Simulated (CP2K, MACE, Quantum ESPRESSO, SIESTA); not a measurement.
# Ranking relaxed geometries by hand: Pnnm (COD entry) AlH3, size series (48 atoms)

The cell holds 48 atoms (12 Al and 36 H). Recipe: Pnnm (COD entry) AlH3 (cell 5.381, 7.356, 5.775, 90, 90, 90), 2 x 1 x 1 conventional cells; ideal positions.

Each method relaxed the atoms from this start in the fixed cell; Quantum ESPRESSO 7.5 (PBE; plane waves, SSSP efficiency, 60/480 Ry; k-points Γ) then solved the start and every end.

```
                geometry  free energy (eV)  r.m.s. force (eV/Å)
                   start         -7021.085                0.311
end of MACE MPA-0 medium         -7022.560                0.146
 end of CP2K double zeta         -7022.689                0.034
       end of SIESTA DZP         -7022.671                0.050
```

**Question.** Find the energy that each relaxation gains per atom at this level, and what share of the best gain each reaches. Compare the gap between best and worst with kT at 300 K (25.9 meV).

**Working.**

MACE MPA-0 medium: -7021.085 − (-7022.560) = 1.474 eV, or 30.7 meV an atom; 92 % of the best.

CP2K double zeta: -7021.085 − (-7022.689) = 1.603 eV, or 33.4 meV an atom; 100 % of the best.

SIESTA DZP: -7021.085 − (-7022.671) = 1.585 eV, or 33.0 meV an atom; 99 % of the best.

CP2K double zeta gains most. MACE MPA-0 medium ends 0.129 eV higher for the cell, 2.7 meV an atom, which is 0.10 kT an atom and 5.0 kT for the cell.

Limits: no end is a minimum of this level.

Measured cost of this study's runs, whether or not they are used above (AlH3, 48 atoms), on shared hosts:

| program | run | level | k-mesh | basis | hardware | runs | wall time |
| --- | --- | --- | --- | --- | --- | --- | --- |
| Quantum ESPRESSO's pw.x | SCF | PBE | 1×1×1 | – | 8 MPI ranks of Arm Neoverse N1 | 1 | 33 s |
| Quantum ESPRESSO's pw.x | SCF | PBE | 1×1×1 | – | 4 MPI ranks of Arm Neoverse N1 | 3 | 44 to 46 s each |

[Logs are printed without paths, hosts, clocks, repeated set-up lines and the standing remarks that a program may print on its own settings, such as how far it seeks lower states.]

[Hosts, paths, dates, database ids (printed as entryN), source tags and the programs' standing remarks are cut or masked in the printed files.]
